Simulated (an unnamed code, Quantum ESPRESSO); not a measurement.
# LiCl (P6_3mc): third-order response

Wanted: vibrational spectra of LiCl (P6_3mc) from linear and non-linear response.

Calculated with Quantum ESPRESSO 8.0 development, patched; DFT LDA, scalar-relativistic, plane waves, PseudoDojo norm-conserving pseudopotentials.

Most raw output is cut from this account.

### 1. Starting point

It takes space group P6_3mc (No. 186, hexagonal). Conventional cell: a = 3.925 Å, b = 3.925 Å, c = 6.357 Å, α = 90.00°, β = 90.00°, γ = 120.00°. Nearest to Li lie 4 Cl at 2.40 Å. Cl has 4 Li at 2.40 Å nearest. Farther neighbours and most contacts between anions are not listed.

Coordinates:

```cif
data_structure
_symmetry_space_group_name_H-M 'P 1'
_symmetry_Int_Tables_number 1
_cell_length_a 3.9249
_cell_length_b 3.9249
_cell_length_c 6.3572
_cell_angle_alpha 90.000
_cell_angle_beta 90.000
_cell_angle_gamma 120.000
_cell_volume 84.81
loop_
_atom_site_label
_atom_site_type_symbol
_atom_site_fract_x
_atom_site_fract_y
_atom_site_fract_z
_atom_site_occupancy
Li1 Li 0.66667 0.33333 0.87602 1
Li2 Li 0.33333 0.66667 0.37602 1
Cl3 Cl 0.66667 0.33333 0.49898 1
Cl4 Cl 0.33333 0.66667 0.99898 1
```

### 2. A first look

Before anything dear is run, a loose run with smearing shows whether this is a metal and how far the cell is from rest.

Input file probe.in:

```
&CONTROL
  calculation = 'scf'
  prefix      = 'x'
  outdir      = './tmp'
  pseudo_dir  = './pseudo'
  tprnfor     = .true.
  tstress     = .true.
  verbosity   = 'high'
/
&SYSTEM
  ibrav       = 4
  celldm(1)   = 7.41695245
  celldm(3)   = 1.61970746
  nat         = 4
  ntyp        = 2
  ecutwfc     = 66.0
  occupations = 'smearing'
  smearing    = 'gaussian'
  degauss     = 0.01
/
&ELECTRONS
  conv_thr         = 1.0d-07
  mixing_beta      = 0.7
  electron_maxstep = 100
/
ATOMIC_SPECIES
 Li      6.9400  Li.upf
 Cl     35.4500  Cl.upf
ATOMIC_POSITIONS crystal
 Li     0.666666670   0.333333330   0.876017000
 Li     0.333333330   0.666666670   0.376017000
 Cl     0.666666670   0.333333330   0.498984000
 Cl     0.333333330   0.666666670   0.998984000
K_POINTS automatic
 6 6 4 0 0 0
```

Run with:

```sh
$ OMP_NUM_THREADS=1 mpirun -n 8 pw.x -nk 8 -in probe.in > probe.out
```

Hardware: 8 MPI ranks of Arm Neoverse V2, shared host.

Numbers from this step:

```
volume per atom   : 21.20 Å³
pressure          : -2.853 GPa
gap on the k-mesh : 5.518 eV
```

A gap of 5.5 eV opens on this mesh, so the crystal is taken as an insulator; the start stands at -2.9 GPa.

### 3. Relaxing the cell and atoms

The harmonic expansion starts where the forces on the atoms vanish, and stress shifts the frequencies, so cell and atoms are relaxed with tight thresholds.

Input file relax.in:

```
&CONTROL
  calculation   = 'vc-relax'
  prefix        = 'x'
  outdir        = './tmp'
  pseudo_dir    = './pseudo'
  tprnfor       = .true.
  tstress       = .true.
  forc_conv_thr = 2.0d-05
  etot_conv_thr = 1.0d-07
  nstep         = 40
/
&SYSTEM
  ibrav       = 4
  celldm(1)   = 7.41695245
  celldm(3)   = 1.61970746
  nat         = 4
  ntyp        = 2
  ecutwfc     = 66.0
  occupations = 'fixed'
  nbnd        = 12
/
&ELECTRONS
  conv_thr         = 1.0d-11
  mixing_beta      = 0.7
  electron_maxstep = 100
/
&IONS
/
&CELL
  press_conv_thr = 0.2
/
ATOMIC_SPECIES
 Li      6.9400  Li.upf
 Cl     35.4500  Cl.upf
ATOMIC_POSITIONS crystal
 Li     0.666666670   0.333333330   0.876017000
 Li     0.333333330   0.666666670   0.376017000
 Cl     0.666666670   0.333333330   0.498984000
 Cl     0.333333330   0.666666670   0.998984000
K_POINTS automatic
 6 6 4 0 0 0
```

Run with:

```sh
$ OMP_NUM_THREADS=1 mpirun -n 8 pw.x -nk 8 -in relax.in > relax.out
```

Step by step:

| step | energy less that of the first step (eV) | largest force (eV/Å) | pressure (GPa) | volume (Å³) |
| --- | --- | --- | --- | --- |
| 1 | 0.0000 | 0.0157 | -2.86 | 84.81 |
| 2 | -0.0209 | 0.0156 | -2.57 | 83.58 |
| 3 | -0.0475 | 0.0154 | -2.10 | 81.76 |
| 4 | -0.0762 | 0.0149 | -1.32 | 79.10 |
| 5 | -0.0919 | 0.0141 | 0.08 | 75.25 |
| 6 | -0.0920 | 0.0136 | 0.00 | 75.46 |
| 7 | -0.0920 | 0.0130 | -0.01 | 75.49 |
| 8 | -0.0921 | 0.0118 | -0.02 | 75.52 |
| 9 | -0.0922 | 0.0104 | -0.03 | 75.52 |
| 10 | -0.0923 | 0.0086 | -0.03 | 75.52 |
| 11 | -0.0924 | 0.0061 | -0.02 | 75.51 |
| 12 | -0.0926 | 0.0030 | -0.02 | 75.49 |
| 13 | -0.0927 | 0.0010 | -0.01 | 75.46 |
| 14 | -0.0927 | 0.0022 | 0.00 | 75.44 |
| 15 | -0.0927 | 0.0019 | 0.00 | 75.44 |
| 16 | -0.0927 | 0.0009 | 0.00 | 75.44 |
| 17 | -0.0927 | 0.0001 | 0.00 | 75.44 |
| 18 | -0.0882 | 0.0001 | -0.13 | 75.44 |

| conventional cell, symmetrised | before | after | change |
| --- | --- | --- | --- |
| a (Å) | 3.925 | 3.798 | -3.2 % |
| b (Å) | 3.925 | 3.798 | -3.2 % |
| c (Å) | 6.357 | 6.038 | -5.0 % |
| volume (Å³/atom) | 21.20 | 18.86 | -11.1 % |

The atoms that moved most (Å, as changes of fractional coordinates times the final cell):

| atom | dx | dy | dz | length |
| --- | --- | --- | --- | --- |
| Li1 | 0.000 | 0.000 | 0.017 | 0.017 |
| Li2 | 0.000 | 0.000 | 0.017 | 0.017 |
| Cl3 | 0.000 | 0.000 | -0.017 | 0.017 |
| Cl4 | 0.000 | 0.000 | -0.017 | 0.017 |

Final coordinates:

```xyz
4
Lattice="3.7983 0.0000 0.0000 -1.8991 3.2894 0.0000 0.0000 0.0000 6.0378" Properties=species:S:1:pos:R:3 pbc="T T T"
Li    1.8991    1.0965    5.3066
Li    0.0000    2.1929    2.2877
Cl    1.8991    1.0965    2.9954
Cl    0.0000    2.1929    6.0143
```

The last row of the table of steps is pw.x's closing run on a basis chosen anew for the final cell, so its energy can jump.

Read from the output:

| Property | Result |
| --- | --- |
| volume per atom | 18.86 Å³ |
| pressure | -0.126 GPa |
| gap on the k-mesh | 5.862 eV |

The volume changes by -11.1 % from the cell with which this run began.

### 4. Self-consistent run for the response

Perturbation theory inherits every error of the wavefunctions, so the threshold is set near the limit of the arithmetic. With a gap, occupations are fixed, which also allows the response to an electric field.

Input file scf.in:

```
&CONTROL
  calculation = 'scf'
  prefix      = 'x'
  outdir      = './tmp'
  pseudo_dir  = './pseudo'
  tprnfor     = .true.
  tstress     = .true.
/
&SYSTEM
  ibrav       = 4
  celldm(1)   = 7.17766382
  celldm(3)   = 1.58963566
  nat         = 4
  ntyp        = 2
  ecutwfc     = 66.0
  occupations = 'fixed'
  nbnd        = 12
/
&ELECTRONS
  conv_thr         = 1.0d-12
  mixing_beta      = 0.7
  electron_maxstep = 100
/
ATOMIC_SPECIES
 Li      6.9400  Li.upf
 Cl     35.4500  Cl.upf
ATOMIC_POSITIONS crystal
 Li     0.666666667   0.333333333   0.878894893
 Li     0.333333333   0.666666667   0.378894893
 Cl     0.666666667   0.333333333   0.496106107
 Cl     0.333333333   0.666666667   0.996106107
K_POINTS automatic
 6 6 4 0 0 0
```

Run with:

```sh
$ OMP_NUM_THREADS=1 mpirun -n 8 pw.x -nk 8 -in scf.in > scf.out
```

The cell stands at -0.13 GPa, close enough for phonons.

### 5. Zone-centre response

At q = 0 one unit cell holds all displacements; symmetry groups them into irreducible representations that are solved one by one. The response to a field gives ε∞ and the Born charges, which polar modes need. Third-order response adds the Raman tensors.

Input file ph.in:

```
phonons
&INPUTPH
  prefix = 'x'
  outdir = './tmp'
  fildyn = 'g.dyn'
  tr2_ph = 1.0d-18
  epsil  = .true.
  lraman = .true.
  elop   = .true.
/
0.000000000 0.000000000 0.000000000
```

Run with:

```sh
$ OMP_NUM_THREADS=1 mpirun -n 8 ph.x -nk 8 -in ph.in > ph.out
```

This step gave:

```
miss of the charge sum rule                                       : 0.001080 e
largest acoustic frequency at the zone centre before the sum rule : -1.08 cm⁻¹
highest optical zone-centre mode (no LO-TO term)                  : 392.6 cm⁻¹
lowest optical zone-centre mode                                   : 70.18 cm⁻¹
mean high-frequency dielectric constant                           : 2.634
largest Born charge in size (third of the trace)                  : 0.9948 e
```

Born charge (rows field, columns displacement), before the sum rule (e), principal values of the symmetric part by kind of site:

| atom | atoms with these values | low | middle | high | mean |
| --- | --- | --- | --- | --- | --- |
| Li1 | 2 | 0.99 | 0.99 | 1.01 | 0.99 |
| Cl3 | 2 | -1.01 | -0.99 | -0.99 | -0.99 |

In full for Li1:

```
0.99 0.00 0.00
0.00 0.99 0.00
0.00 0.00 1.01
```

High-frequency dielectric tensor:

```
2.62 0.00 0.00
0.00 2.62 0.00
0.00 0.00 2.66
```

The acoustic modes at Γ come out as far as 1.1 cm⁻¹ from zero, where they should vanish, a small numerical error; the Born charges miss their sum rule by 0.0011 e, which is good.

### 6. Zone-centre analysis

A rigid shift of the crystal must cost nothing, but grids and finite bases break this; the acoustic sum rule is imposed before the matrix is diagonalised again. With Born charges the intensities follow, and the static dielectric tensor.

Input file dynmat.in:

```
&INPUT
  fildyn = 'g.dyn'
  asr    = 'crystal'
  fileig = 'dynmat.eig'
  lperm  = .true.
/
```

Run with:

```sh
$ dynmat.x -in dynmat.in > dynmat.out
```

Numbers from this step:

* mean static dielectric constant: 4.393

Unit eigenvectors of the mass-weighted matrix after the sum rule; no LO-TO term. Modes at Γ, with each element's share of the kinetic energy:

| mode | frequency (cm⁻¹) | symmetry | Li % | Cl % |
| --- | --- | --- | --- | --- |
| 1 | 0.0 | acoustic | 16 | 84 |
| 2 | 0.0 | acoustic | 16 | 84 |
| 3 | 0.0 | acoustic | 16 | 84 |
| 4 | 70.2 | E2 | 16 | 84 |
| 5 | 70.2 | E2 | 16 | 84 |
| 6 | 191.4 | B1 | 2 | 98 |
| 7 | 340.7 | A1 | 84 | 16 |
| 8 | 360.7 | E2 | 84 | 16 |
| 9 | 360.7 | E2 | 84 | 16 |
| 10 | 364.0 | E1 | 84 | 16 |
| 11 | 364.0 | E1 | 84 | 16 |
| 12 | 392.6 | B1 | 98 | 2 |

Displacements in mode 4 (70.2 cm⁻¹), the largest set to 1:
```
Li1 -0.54 -0.97  0.00
Li2  0.54  0.97  0.00
Cl3  0.56  1.00  0.00
Cl4 -0.56 -1.00  0.00
```

Displacements in mode 9 (360.7 cm⁻¹), the largest set to 1:
```
Li1  0.13  1.00  0.00
Li2 -0.13 -1.00  0.00
Cl3  0.02  0.19  0.00
Cl4 -0.02 -0.19  0.00
```

Degenerate modes summed, no LO-TO term. Infrared lines, with heights relative to the strongest:

| position (cm⁻¹) | lines merged | label | IR intensity, relative |
| --- | --- | --- | --- |
| 70 | 2 | E2 | 0.0 |
| 191 | 1 | B1 | 0.0 |
| 341 | 1 | A1 | 52 |
| 361 | 2 | E2 | 0.0 |
| 364 | 2 | E1 | 100 |
| 393 | 1 | B1 | 0.0 |

Degenerate modes summed. Lines of the Raman spectrum (strongest = 100):

| position (cm⁻¹) | lines merged | label | Raman activity, relative |
| --- | --- | --- | --- |
| 70 | 2 | E2 | 4.0 |
| 191 | 1 | B1 | 0.0 |
| 341 | 1 | A1 | 100 |
| 361 | 2 | E2 | 46 |
| 364 | 2 | E1 | 35 |
| 393 | 1 | B1 | 0.0 |

Static dielectric tensor (ions relaxed, fixed cell):

```
4.27 0.00 0.00
0.00 4.27 0.00
0.00 0.00 4.63
```

The rule moves no optical mode by more than 0.1 cm⁻¹.

### 7. Sum rules set otherwise: a sum rule for molecules or wires on a crystal

This rule also removes rotations, which suits molecules and not a crystal; it is tried to see the harm.

Input file dynmat.in:

```
&INPUT
  fildyn = 'g.dyn'
  asr    = 'zero-dim'
  fileig = 'dynmat.eig'
  lperm  = .true.
/
```

Run with:

```sh
$ dynmat.x -in dynmat.in > dynmat.out
```

Hardware: 1 thread.

The run ended normally, but on settings that are not sound.

The fault: a sum rule for molecules or wires on a crystal; 3 optical modes are projected out to zero frequency, as if they were rotations.

For a crystal the rule has to be 'simple' or 'crystal'.

Zone-centre frequencies as printed; negative means imaginary. Modes:

| mode | frequency (cm⁻¹) |
| --- | --- |
| 1 | 0 |
| 2 | 0 |
| 3 | 0 |
| 4 | 0 |
| 5 | 0 |
| 6 | 0 |
| 7 | 166.2 |
| 8 | 335.3 |
| 9 | 340.7 |
| 10 | 355.1 |
| 11 | 377.8 |
| 12 | 382.9 |

### 8. Modes along a direction of q (1 0 0)

A longitudinal polar mode sets up a macroscopic field that stiffens it; the term hangs on the direction from which q goes to zero.

Input file dynmat.in:

```
&INPUT
  fildyn = 'g.dyn'
  asr    = 'crystal'
  fileig = 'dynmat.eig'
  q(1)   = 1.0
  q(2)   = 0.0
  q(3)   = 0.0
/
```

Run with:

```sh
$ dynmat.x -in dynmat.in > dynmat.out
```

Numbers from this step:

| Quantity | Value |
| --- | --- |
| highest mode moved by the LO-TO term | 464.9 cm⁻¹ |

Zone-centre frequencies as printed; negative means imaginary. Modes:

| mode | frequency (cm⁻¹) |
| --- | --- |
| 1 | 0 |
| 2 | 0 |
| 3 | 0 |
| 4 | 70.18 |
| 5 | 70.18 |
| 6 | 191.4 |
| 7 | 340.7 |
| 8 | 360.7 |
| 9 | 360.7 |
| 10 | 364.1 |
| 11 | 392.6 |
| 12 | 464.9 |

The field moves one mode, from 364 to 465 cm⁻¹; the others stay.

### 9. Modes along a direction of q (0 0 1)

Input file dynmat.in:

```
&INPUT
  fildyn = 'g.dyn'
  asr    = 'crystal'
  fileig = 'dynmat.eig'
  q(1)   = 0.0
  q(2)   = 0.0
  q(3)   = 1.0
/
```

Run with:

```sh
$ dynmat.x -in dynmat.in > dynmat.out
```

This step gave:

* highest mode moved by the LO-TO term: 449.8 cm⁻¹

Zone-centre frequencies as printed; negative means imaginary. Modes:

| mode | frequency (cm⁻¹) |
| --- | --- |
| 1 | 0 |
| 2 | 0 |
| 3 | 0 |
| 4 | 70.18 |
| 5 | 70.18 |
| 6 | 191.4 |
| 7 | 360.7 |
| 8 | 360.7 |
| 9 | 364.1 |
| 10 | 364.1 |
| 11 | 392.6 |
| 12 | 449.8 |

The field moves one mode, from 341 to 450 cm⁻¹; the others stay.

### 10. Modes along a direction of q (1 1 1)

Input file dynmat.in:

```
&INPUT
  fildyn = 'g.dyn'
  asr    = 'crystal'
  fileig = 'dynmat.eig'
  q(1)   = 1.0
  q(2)   = 1.0
  q(3)   = 1.0
/
```

Run with:

```sh
$ dynmat.x -in dynmat.in > dynmat.out
```

Hardware: 1 thread.

Read from the output:

```
highest mode moved by the LO-TO term : 460.4 cm⁻¹
```

Zone-centre frequencies as printed; negative means imaginary. Modes:

| mode | frequency (cm⁻¹) |
| --- | --- |
| 1 | 0 |
| 2 | 0 |
| 3 | 0 |
| 4 | 70.18 |
| 5 | 70.18 |
| 6 | 191.4 |
| 7 | 347.9 |
| 8 | 360.7 |
| 9 | 360.7 |
| 10 | 364.1 |
| 11 | 392.6 |
| 12 | 460.4 |

The field moves 2 modes; the highest of them now lies at 460 cm⁻¹, where the highest that moved away lay at 364.

### 11. A second program

A second program on the same cell, potentials, cutoff and meshes tests the implementation of the phonon response, not its convergence. Its field response is summed in its own way. Its k mesh is centred on Γ.

This step: DFT LDA, scalar-relativistic, plane waves, PseudoDojo norm-conserving pseudopotentials (unnamed code).

Input file input.yaml:

```yaml
crystal:
  lattice:
    - [3.7982561188, 0.0, 0.0]
    - [-1.8991280604, 3.2893862884, 0.0]
    - [0.0, 0.0, 6.0378433537]
  atoms:
    - { symbol: Li, position: [0.6666666667, 0.3333333333, 0.8788948926] }
    - { symbol: Li, position: [0.3333333333, 0.6666666667, 0.3788948926] }
    - { symbol: Cl, position: [0.6666666667, 0.3333333333, 0.4961061074] }
    - { symbol: Cl, position: [0.3333333333, 0.6666666667, 0.9961061074] }
kpoints:
  mp_grid: { grid: [6, 6, 4] }
hamiltonian:
  xc: lda
  pseudopotentials: { kind: nc, accuracy: standard }
scf:
  occupations: { method: fixed }
output:
  eigenvalues: true
basis:
  ecutwfc: 897.976
phonons:
  method: dfpt
  dielectric: true
  rigid_motions: translations
  raman: true
```

Run with:

```sh
$ dft run input.yaml --threads 8 --pin off --max-ram 16384MiB --backend cpu --events-out ev --progress --plain --runs-dir out
```

Run time: 47 s. Hardware: 8 threads; peak memory 2.1 GiB; 5.8 min of CPU time.

Numbers from this step:

| Quantity | Value |
| --- | --- |
| sum-rule residual before enforcement | 3.26e-5 eV/Å² |
| miss of the charge sum rule | 0.001087 e |
| estimated error of the dielectric tensor | 0.005502 |
| estimated error of the Born charges | 0.007806 e |
| mean high-frequency dielectric constant | 2.633 |
| largest Born charge in size (third of the trace) | 0.9941 e |
| mean static dielectric constant | 4.391 |
| highest mode moved by the LO-TO term | 464.8 cm⁻¹ |

Transverse modes. Infrared lines, with heights relative to the strongest:

| position (cm⁻¹) | label | IR intensity ((D/Å)²/amu), degenerate modes summed, relative |
| --- | --- | --- |
| 70 | E2 | 0.0 |
| 191 | B1 | 0.0 |
| 341 | A1 | 52 |
| 361 | E2 | 0.0 |
| 364 | E1 | 100 |
| 393 | B1 | 0.0 |

Activity x (w_L - w)^4 (n + 1)/w, 532 nm, 300 K. Lines of the Raman spectrum (strongest = 100):

| position (cm⁻¹) | label | Stokes intensity, strongest 100 |
| --- | --- | --- |
| 70 | E2 | 57 |
| 191 | B1 | 0.0 |
| 341 | A1 | 100 |
| 361 | E2 | 42 |
| 364 | E1 | 32 |
| 393 | B1 | 0.0 |

### 12. The two compared: QE PseudoDojo and the unnamed code, PseudoDojo

Worked out from the results:

```yaml
root_mean_square_difference: 0.01 cm⁻¹
largest_difference: 0.04 cm⁻¹
```

Frequencies side by side, by row:

| q (reciprocal lattice) | mode | QE PseudoDojo (cm⁻¹) | unnamed code, PseudoDojo (cm⁻¹) |
| --- | --- | --- | --- |
| 0 0 0 | 1 | 0 | 0 |
| 0 0 0 | 2 | 0 | 0 |
| 0 0 0 | 3 | 0 | 0 |
| 0 0 0 | 4 | 70.18 | 70.18 |
| 0 0 0 | 5 | 70.18 | 70.18 |
| 0 0 0 | 6 | 191.4 | 191.4 |
| 0 0 0 | 7 | 340.7 | 340.7 |
| 0 0 0 | 8 | 360.7 | 360.7 |
| 0 0 0 | 9 | 360.7 | 360.7 |
| 0 0 0 | 10 | 364.1 | 364.1 |
| 0 0 0 | 11 | 364.1 | 364.1 |
| 0 0 0 | 12 | 392.6 | 392.6 |

The two runs side by side. Further quantities:

| quantity | QE PseudoDojo | unnamed code, PseudoDojo |
| --- | --- | --- |
| mean ε∞ | 2.633 | 2.633 |
| largest Born charge in size (e; the first before, the second after the charge sum rule) | 0.995 | 0.994 |
| summed IR intensity ((D/Å)²/amu) | 23.6 | 23.57 |
| summed Raman activity (Å⁴/amu) | 4.64 | 4.66 |

At the zone centre the largest difference (acoustic modes at Γ apart) is 0.01 % of the highest mode.

### 13. What came out

| Quantity | Value |
| --- | --- |
| space group after relaxation | P6_3mc |
| volume per atom | 18.9 Å³ |
| gap on the k-mesh | 5.86 eV |
| highest optical zone-centre mode (no LO-TO term) | 392.6 cm⁻¹ |
| lowest optical zone-centre mode | 70.2 cm⁻¹ |
| highest mode moved by the LO-TO term | 464.9 cm⁻¹ |
| mean high-frequency dielectric constant | 2.63 |
| largest Born charge in size (third of the trace) | 0.995 e |
| mean static dielectric constant | 4.39 |
| imaginary optical modes at the zone centre (no q mesh in this session) | none |
| largest difference from the unnamed code, PseudoDojo | 0.04 cm⁻¹ |

In words: The largest Raman activity of LiCl (P6_3mc) lies at 341 cm⁻¹ and the strongest infrared line at 364 cm⁻¹ (transverse modes). At the LDA level the optical modes of LiCl (P6_3mc) at the zone centre (no LO-TO term) run from 70 to 393 cm⁻¹. Along the directions run, the highest mode that the macroscopic field moves lies at 465 cm⁻¹. Lattice motion raises the mean dielectric constant from 2.634 to 4.393. The Born charge of Cl is -0.9945 e against a formal charge of -1, close to the ionic value. Of the 9 optical modes, 4 are Raman active alone, 2 are silent and 3 are both infrared and Raman active. QE PseudoDojo and the unnamed code, PseudoDojo agree to 0.04 cm⁻¹ (0.01 % of the highest mode compared) on all solved modes but the acoustic ones at Γ, without the LO-TO term. These are harmonic frequencies at zero temperature: anharmonic shifts and linewidths and thermal expansion are left out. The relaxation ran at 66 Ry, under the 74 Ry recommended for these files; the stress of so short a basis can leave the cell about one per cent too small. The unnamed code warns that the cutoff lies 11 % under the one recommended for these files; agreement at one cutoff is not convergence. The build is a development version in which the Raman tensors of release 7.5 are mended; dynmat.x leaves out the electro-optic term of LO lines. The structure comes from a database and need not be the phase that is stable at ambient conditions.

[Host names and launcher messages were left out of these logs when they were recorded.]

[Logs are printed without paths, hosts, clocks, repeated set-up lines and the standing remarks that a program may print on its own settings, such as how far it seeks lower states.]

[Hosts, paths, dates, database ids (printed as entryN), source tags and the programs' standing remarks are cut or masked in the printed files.]
